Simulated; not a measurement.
## Cost against accuracy in the optics of BaS

How far do the settings move the optical read-outs of BaS?

Calculated with an electronic-structure code; DFT, PBE, plane-wave PAW, default files, scalar-relativistic, independent-particle optical response without local fields.

**1. Starting point**

Symmetry: Fm-3m, No. 225, cubic system. Conventional cell: a = 6.388 Å, b = 6.388 Å, c = 6.388 Å, α = 90.00°, β = 90.00°, γ = 90.00°. Nearest to Ba lie 6 S at 3.19 Å. S has 6 Ba at 3.19 Å nearest. Farther neighbours and most contacts between anions are not listed.

**2. Spectrum**

With the density converged, the vertical transitions are summed over the zone.

File input.yaml:

```yaml
crystal:
  lattice:
    - [0.0, 3.19375, 3.19375]
    - [3.19375, 0.0, 3.19375]
    - [3.19375, 3.19375, 0.0]
  atoms:
    - { symbol: Ba, position: [0.0, 0.0, 0.0] }
    - { symbol: S, position: [0.5, 0.5, 0.5] }
kpoints:
  mp_grid: { grid: [6, 6, 6] }
scf:
  occupations: { method: fixed }
hamiltonian:
  xc: pbe
  pseudopotentials: { kind: paw }
output:
  optics:
    e_range: [0, 22]
    de: 0.05
    sigma: 0.15
    nscf_kmesh: { grid: [10, 10, 10] }
    bands: { spectra_wanted_up_to: 22 }
```

Launch:

```
$ dft run input.yaml --threads 4 --pin off --max-ram 8192MiB --backend cpu --events-out ev --progress --plain --runs-dir out
```

Numbers of over 12 decimals in the logs are rounded to 6 here.

Output:

```text
[...]
Crystal: 2 atoms, lattice volume = 65.153 Å³
Basis set: ecut = 420 eV, 1243 PW (Γ)
Bands: 12, of which v1, the nominal top of the filled ones, is band 8 counted from 1 (7 counted from 0)
[...]
Space group: Fm-3m (ITA 225), of the structure as read, at distance tolerance 4.0e-5 Å
k-points: 16 of 216
[...]
preconditioner: auto → none  [insulator: Δε(μ)=2.178 eV  Ē_g=11.940 eV  n_scr=14 (ndim 8)  ℏωp=17.2 eV  f_vac=0.000  ε∞_Penn≈3.1]
[...]
SCF 1 converged in 8 iterations: F = -6855.860812 eV  dr2 = 3.13e-12
[...]
SCF converged after 8 iterations
Free energy (F): -6855.860812 eV
[...]
Fermi energy:    5.790555 eV
[...]
(head of the table of spectra)
# eps_inf(xx yy zz) = 5.223762 5.223762 5.223762
# eps_inf_bands = all
# eps_inf_summed_bands(xx yy zz) = 5.214825 5.214825 5.214825
# eps_inf_completed(xx yy zz) = 5.223762 5.223762 5.223762
# k_sum = mesh_cells
# eps2_relative_error = 0.0037
# eps_inf_relative_error = 0.0037
# f_sum_n_eff(xx yy zz) = 14.999130 14.999130 14.999130 of n_electrons = 16.000000
# f_sum_n_eff_momentum_only(xx yy zz) = 15.405944 15.405944 15.405944
# n_bands = 41
# n_bands_set_by = photon_energy
# valid_up_to_ev = 24.618861
# evaluated_top_ev = 55.400000
# all_electron_strengths = true
# band_completion = completed
# lanczos_steps = 7
# wanted_up_to_ev = 22.000000
# change_inside_cells = 0.0001 (estimated)
```

Run time: 3.7 s. Hardware: 4 threads of Intel Xeon 6975P-C (Granite Rapids), shared host; peak memory 0.8 GiB; 13 s of CPU time.

Numbers from this step:

```
electronic dielectric constant ε∞, mean over x, y and z (by symmetry where fewer were run)                                                          : 5.224
absorption onset, first axis (α over 10⁴ cm⁻¹, or the direct gap if that lies higher)                                                               : 2.311 eV
main peak of Im epsilon, first axis                                                                                                                 : 6.658 eV
photocurrent from vertical transitions in a film 500 nm thick on a perfect mirror (two passes), AM1.5G, no front reflection, all carriers collected : 8.693 mA/cm²
least direct gap on the mesh                                                                                                                        : 2.311 eV
bands summed                                                                                                                                        : 41
spectra valid up to                                                                                                                                 : 24.62 eV
program's estimate of the k-sum error in Im epsilon                                                                                                 : 0.37 %
electrons in the f-sum                                                                                                                              : 15.00
```

Table of Im ε, any direction by photon energy; read off at these points:

```csv
photon energy (eV),"Im ε, any direction"
1.0,0
2.0,8.6e-4
3.0,2.02
4.0,3.32
5.0,4.98
5.8,7.69
6.0,7.62
6.6,8.24
7.0,6.49
7.5,5.84
8.0,3.59
9.0,2.01
10.0,1.24
11.0,0.527
12.0,0.453
13.0,1.34
14.0,1.72
15.0,2.06
16.0,1.77
17.0,2.20
17.6,3.04
18.0,2.27
19.0,1.16
20.0,0.860
21.0,0.811
22.0,0.248
```

**3. Sum at the mesh points, 9×9×9**

How good is the plain sum over mesh points?

Changes to input.yaml since step 2:

```diff
@@ -20,3 +20,4 @@
     sigma: 0.15
-    nscf_kmesh: { grid: [10, 10, 10] }
+    nscf_kmesh: { grid: [9, 9, 9] }
+    kdotp_interpolation: "off"
     bands: { spectra_wanted_up_to: 22 }
```

Output:

```text
[...]
Crystal: 2 atoms, lattice volume = 65.153 Å³
Basis set: ecut = 420 eV, 1243 PW (Γ)
Bands: 12, of which v1, the nominal top of the filled ones, is band 8 counted from 1 (7 counted from 0)
[...]
k-points: 16 of 216
[...]
SCF 1 converged in 8 iterations: F = -6855.860812 eV  dr2 = 3.13e-12
[...]
SCF converged after 8 iterations
Free energy (F): -6855.860812 eV
[...]
Fermi energy:    5.790555 eV
[...]
(head of the table of spectra)
# eps_inf(xx yy zz) = 5.225219 5.225219 5.225219
# eps_inf_bands = all
# eps_inf_summed_bands(xx yy zz) = 5.216263 5.216263 5.216263
# eps_inf_completed(xx yy zz) = 5.225219 5.225219 5.225219
# k_sum = mesh_points (output.optics.kdotp_interpolation: off)
# eps_inf_relative_error = 0.0021
# f_sum_n_eff(xx yy zz) = 14.997889 14.997889 14.997889 of n_electrons = 16.000000
# f_sum_n_eff_momentum_only(xx yy zz) = 15.405310 15.405310 15.405310
# n_bands = 41
# n_bands_set_by = photon_energy
# valid_up_to_ev = 24.618861
# evaluated_top_ev = 54.900000
# all_electron_strengths = true
# band_completion = completed
# lanczos_steps = 7
# wanted_up_to_ev = 22.000000
```

The job ended after 1.6 s (4 threads; peak memory 0.43 GiB).

Numbers from this step:

| Item | Value |
| --- | --- |
| electronic dielectric constant ε∞, mean over x, y and z (by symmetry where fewer were run) | 5.225 |
| least direct gap on the mesh | 2.352 eV |

The sum runs over mesh points 0.19 Å⁻¹ apart with no interpolation, so peaks are partly noise of the mesh and static values carry its error.

The Im ε has structure finer than the step of the table below, so its rows give means over 1 eV, whole bins alone (the curve runs from 0 to 22 eV). Peaks (eV: height): base run 6.7: 8.35, 17.6: 3.05; sum at the mesh points, 9×9×9 3.2: 2.79, 5.5: 7.30, 6.1: 9.02, 6.8: 8.96, 7.4: 6.45, 14.6: 2.67, 17.4: 3.50.

The runs together. The Im ε by photon energy; means over each step:

| photon energy (eV) | base run | sum at the mesh points, 9×9×9 |
| --- | --- | --- |
| 1 | 0 | 0 |
| 2 | 0.201 | 0.202 |
| 3 | 1.96 | 1.92 |
| 4 | 3.12 | 3.17 |
| 5 | 5.01 | 5.05 |
| 6 | 7.32 | 7.37 |
| 7 | 6.66 | 6.62 |
| 8 | 3.82 | 3.80 |
| 9 | 2.26 | 2.26 |
| 10 | 1.31 | 1.27 |
| 11 | 0.559 | 0.569 |
| 12 | 0.712 | 0.716 |
| 13 | 1.37 | 1.34 |
| 14 | 1.78 | 1.76 |
| 15 | 2.06 | 2.10 |
| 16 | 1.82 | 1.87 |
| 17 | 2.33 | 2.32 |
| 18 | 2.37 | 2.33 |
| 19 | 1.24 | 1.25 |
| 20 | 0.804 | 0.789 |
| 21 | 0.715 | 0.725 |

ε∞ hardly moves (5.224 to 5.225) and the least direct gap goes from 2.31 to 2.35 eV, in 44 % of the base run's time.

**4. Norm-conserving files**

Norm-conserving potentials need a higher cutoff and treat the core region otherwise than PAW, so they check the potentials.

This step: DFT, PBE, plane waves, norm-conserving files, scalar-relativistic, independent-particle optical response without local fields.

input.yaml, the sections that differ from step 3:

```yaml
hamiltonian:
  xc: pbe
  pseudopotentials: { kind: nc }
output:
  optics:
    e_range: [0, 22]
    de: 0.05
    sigma: 0.15
    nscf_kmesh: { grid: [10, 10, 10] }
    bands: { spectra_wanted_up_to: 22 }
# crystal, kpoints, scf: as in step 3
```

Output:

```text
[...]
Crystal: 2 atoms, lattice volume = 65.153 Å³
Basis set: ecut = 770 eV, 3143 PW (Γ)
Bands: 12, of which v1, the nominal top of the filled ones, is band 8 counted from 1 (7 counted from 0)
[...]
k-points: 16 of 216
[...]
SCF 1 converged in 7 iterations: F = -1065.207005 eV  dr2 = 3.65e-9
[...]
SCF converged after 7 iterations
Free energy (F): -1065.207005 eV
[...]
Fermi energy:    5.844387 eV
[...]
(head of the table of spectra)
# eps_inf(xx yy zz) = 5.236754 5.236754 5.236754
# eps_inf_bands = all
# eps_inf_summed_bands(xx yy zz) = 5.228899 5.228899 5.228899
# eps_inf_completed(xx yy zz) = 5.236754 5.236754 5.236754
# k_sum = mesh_cells
# eps2_relative_error = 0.0035
# eps_inf_relative_error = 0.0037
# f_sum_n_eff(xx yy zz) = 15.302036 15.302036 15.302036 of n_electrons = 16.000000
# f_sum_n_eff_momentum_only(xx yy zz) = 15.141373 15.141373 15.141373
# n_bands = 41
# n_bands_set_by = photon_energy
# valid_up_to_ev = 24.611051
# evaluated_top_ev = 55.400000
# band_completion = completed
# lanczos_steps = 9
# wanted_up_to_ev = 22.000000
# change_inside_cells = 0.0000 (estimated)
```

Elapsed: 5.3 s, on 4 threads; peak memory 0.9 GiB; 20 s of CPU time.

This step gave:

| Property | Result |
| --- | --- |
| electronic dielectric constant ε∞, mean over x, y and z (by symmetry where fewer were run) | 5.237 |
| absorption onset, first axis (α over 10⁴ cm⁻¹, or the direct gap if that lies higher) | 2.314 eV |
| main peak of Im epsilon, first axis | 6.661 eV |
| photocurrent from vertical transitions in a film 500 nm thick on a perfect mirror (two passes), AM1.5G, no front reflection, all carriers collected | 8.645 mA/cm² |
| least direct gap on the mesh | 2.314 eV |
| spectra valid up to | 24.61 eV |
| program's estimate of the k-sum error in Im epsilon | 0.35 % |
| electrons in the f-sum | 15.30 |

The runs together. Im ε against photon energy; read off at these points:

| photon energy (eV) | base run | norm-conserving files |
| --- | --- | --- |
| 1.50 | 0 | 0 |
| 2.00 | 8.6e-4 | 7.7e-4 |
| 2.50 | 1.29 | 1.27 |
| 3.00 | 2.02 | 2.01 |
| 3.50 | 2.28 | 2.27 |
| 4.00 | 3.32 | 3.31 |
| 4.50 | 3.70 | 3.69 |
| 5.00 | 4.98 | 4.95 |
| 5.50 | 6.59 | 6.57 |
| 5.85 | 7.76 | 7.74 |
| 6.00 | 7.62 | 7.60 |
| 6.50 | 7.57 | 7.54 |
| 6.65 | 8.35 | 8.36 |
| 7.00 | 6.49 | 6.53 |
| 7.50 | 5.84 | 5.87 |
| 8.00 | 3.59 | 3.64 |
| 8.50 | 2.46 | 2.48 |
| 9.00 | 2.01 | 2.05 |
| 9.50 | 2.03 | 2.03 |
| 10.00 | 1.24 | 1.23 |
| 10.50 | 0.765 | 0.735 |
| 11.00 | 0.527 | 0.511 |
| 11.50 | 0.479 | 0.473 |
| 12.00 | 0.453 | 0.459 |
| 12.50 | 1.66 | 1.67 |
| 13.00 | 1.34 | 1.35 |
| 13.50 | 1.38 | 1.40 |
| 14.00 | 1.72 | 1.76 |
| 14.50 | 2.17 | 2.22 |
| 15.00 | 2.06 | 2.12 |
| 15.50 | 1.90 | 1.96 |
| 16.00 | 1.77 | 1.82 |
| 16.50 | 2.04 | 2.09 |
| 17.00 | 2.20 | 2.27 |
| 17.50 | 3.01 | 3.12 |
| 18.00 | 2.27 | 2.37 |
| 18.50 | 1.85 | 1.93 |
| 19.00 | 1.16 | 1.22 |
| 19.50 | 0.802 | 0.830 |
| 20.00 | 0.860 | 0.897 |
| 20.50 | 0.717 | 0.759 |
| 21.00 | 0.811 | 0.840 |
| 21.50 | 0.446 | 0.455 |
| 22.00 | 0.248 | 0.251 |

ε∞ goes from 5.22 to 5.24, the least direct gap stays at 2.31 eV, the onset stays at 2.31 eV and the main peak stays at 6.66 eV, at 1.4 times the base run's time.

**5. All-electron LAPW**

An all-electron basis checks the pseudopotential approximation; it sums at mesh points, without interpolation.

This step: DFT, PBE, all-electron LAPW, scalar-relativistic, independent-particle optical response without local fields.

Changes to input.yaml since step 4:

```diff
@@ -14,3 +14,3 @@
   xc: pbe
-  pseudopotentials: { kind: nc }
+  pseudopotentials: { kind: all_electron, lapw: {} }
 output:
```

Output:

```text
[...]
Crystal: 2 atoms, lattice volume = 65.153 Å³
Basis set: ecut = 159.542825 eV, 307 PW (Γ), exchange–correlation at level 2
Bands: 26, of which v1, the nominal top of the filled ones, is band 21 counted from 1 (20 counted from 0)
[...]
k-points: 16 of 216
[...]
SCF 1 converged in 9 iterations: F = -232239.217294 eV  dr2 = 1.25e-12
[...]
SCF converged after 9 iterations
Free energy (F): -232239.217294 eV
[...]
Fermi energy:    7.830686 eV
[...]
(head of the table of spectra)
# eps_inf(xx yy zz) = 5.240411 5.240411 5.240411
# eps_inf_bands = summed_not_served
# eps_inf_summed_bands(xx yy zz) = 5.240411 5.240411 5.240411
# eps_inf_relative_error = 0.0015
# f_sum_n_eff(xx yy zz) = 25.620461 25.620461 25.620461 of n_electrons = 42.000000
# n_bands = 61
# n_bands_set_by = photon_energy
# valid_up_to_ev = 30.790624
# evaluated_top_ev = 270.300000
```

The job ended after 4.5 s (4 threads; peak memory 0.42 GiB).

Numbers from this step:

```
electronic dielectric constant ε∞, mean over x, y and z (by symmetry where fewer were run) : 5.240
least direct gap on the mesh                                                               : 2.311 eV
bands summed                                                                               : 61
spectra valid up to                                                                        : 30.79 eV
electrons in the f-sum                                                                     : 25.62
```

The sum runs over mesh points 0.17 Å⁻¹ apart with no interpolation, so peaks are partly noise of the mesh and static values carry its error.

The Im ε has structure finer than the step of the table below, so its rows give means over 0.5 eV, whole bins alone (the curve runs from 0 to 22 eV). Peaks (eV: height): base run 6.65: 8.35, 17.55: 3.05; all-electron LAPW 5.85: 9.20, 6.70: 8.99, 7.45: 6.04, 17.60: 3.00.

The runs together. Table of Im ε by photon energy; means over each step:

```csv
photon energy (eV),base run,all-electron LAPW
1.5,0,0
2.0,0.0277,0.0528
2.5,1.17,1.11
3.0,2.01,1.95
3.5,2.33,2.47
4.0,3.22,3.15
4.5,3.72,3.79
5.0,4.97,4.86
5.5,6.65,6.57
6.0,7.57,7.68
6.5,7.62,7.64
7.0,6.51,6.42
7.5,5.41,5.46
8.0,3.65,3.74
8.5,2.52,2.36
9.0,2.18,2.22
9.5,2.03,2.02
10.0,1.27,1.36
10.5,0.832,0.780
11.0,0.536,0.558
11.5,0.429,0.402
12.0,0.530,0.571
12.5,1.49,1.46
13.0,1.32,1.30
13.5,1.36,1.38
14.0,1.74,1.79
14.5,2.12,2.11
15.0,2.07,2.06
15.5,1.90,1.90
16.0,1.77,1.78
16.5,2.03,1.89
17.0,2.23,2.45
17.5,2.87,2.69
18.0,2.31,2.39
18.5,1.81,1.82
19.0,1.19,1.15
19.5,0.833,0.860
20.0,0.836,0.799
20.5,0.741,0.790
21.0,0.776,0.758
21.5,0.466,0.461
```

ε∞ goes from 5.22 to 5.24 and the least direct gap stays at 2.31 eV, at about the same cost. This run lacks the estimate for the higher bands; the summed bands alone gave 5.21 in the other. Part of this change is the error of a sum at mesh points without interpolation, not the method.

**6. The ladder**

Times are for 4 threads of Intel Xeon 6975P-C (Granite Rapids), shared host. The series side by side:

```csv
no.,run,least direct gap on the mesh (eV),"electronic dielectric constant ε∞, mean over x, y and z (by symmetry where fewer were run)",time,memory (GiB)
1,spectrum,2.311,5.224,3.7 s,0.80
2,"sum at the mesh points, 9×9×9 (k not converged)",2.352,5.225,1.6 s,0.43
3,norm-conserving files,2.314,5.237,5.3 s,0.90
4,all-electron LAPW (k not converged),2.311,5.240,4.5 s,0.42
```

**7. What came out**

```
electronic dielectric constant ε∞, mean over x, y and z (by symmetry where fewer were run) (independent particles)                                  : 5.22
absorption onset, first axis (α over 10⁴ cm⁻¹, or the direct gap if that lies higher)                                                               : 2.31 eV
main peak of Im epsilon, first axis                                                                                                                 : 6.66 eV
photocurrent from vertical transitions in a film 500 nm thick on a perfect mirror (two passes), AM1.5G, no front reflection, all carriers collected : 8.69 mA/cm²
```

In words: ε∞ changes by under 1 % in “all-electron LAPW”, “norm-conserving files” and “sum at the mesh points, 9×9×9”. Lines 0.15 eV wide carry a tail of absorption under the direct gap, past the threshold already at 2.25 eV. Across the runs of step 6 the least direct gap on the mesh runs from 2.311 eV (spectrum) to 2.352 eV (sum at the mesh points, 9×9×9 (k not converged)). Excitons and phonon-assisted transitions are missing, and so are local fields; PBE gaps are as a rule too small, which pulls the onset down and ε∞ up. In the base run ε includes the program's bounded estimate of what the bands above those summed add. Spin-orbit coupling is left out although heavy atoms are present.

[Logs are printed without paths, hosts, clocks, repeated set-up lines and the standing remarks that a program may print on its own settings, such as how far it seeks lower states.]

[Hosts, paths, dates, database ids (printed as entryN), source tags and the programs' standing remarks are cut or masked in the printed files.]
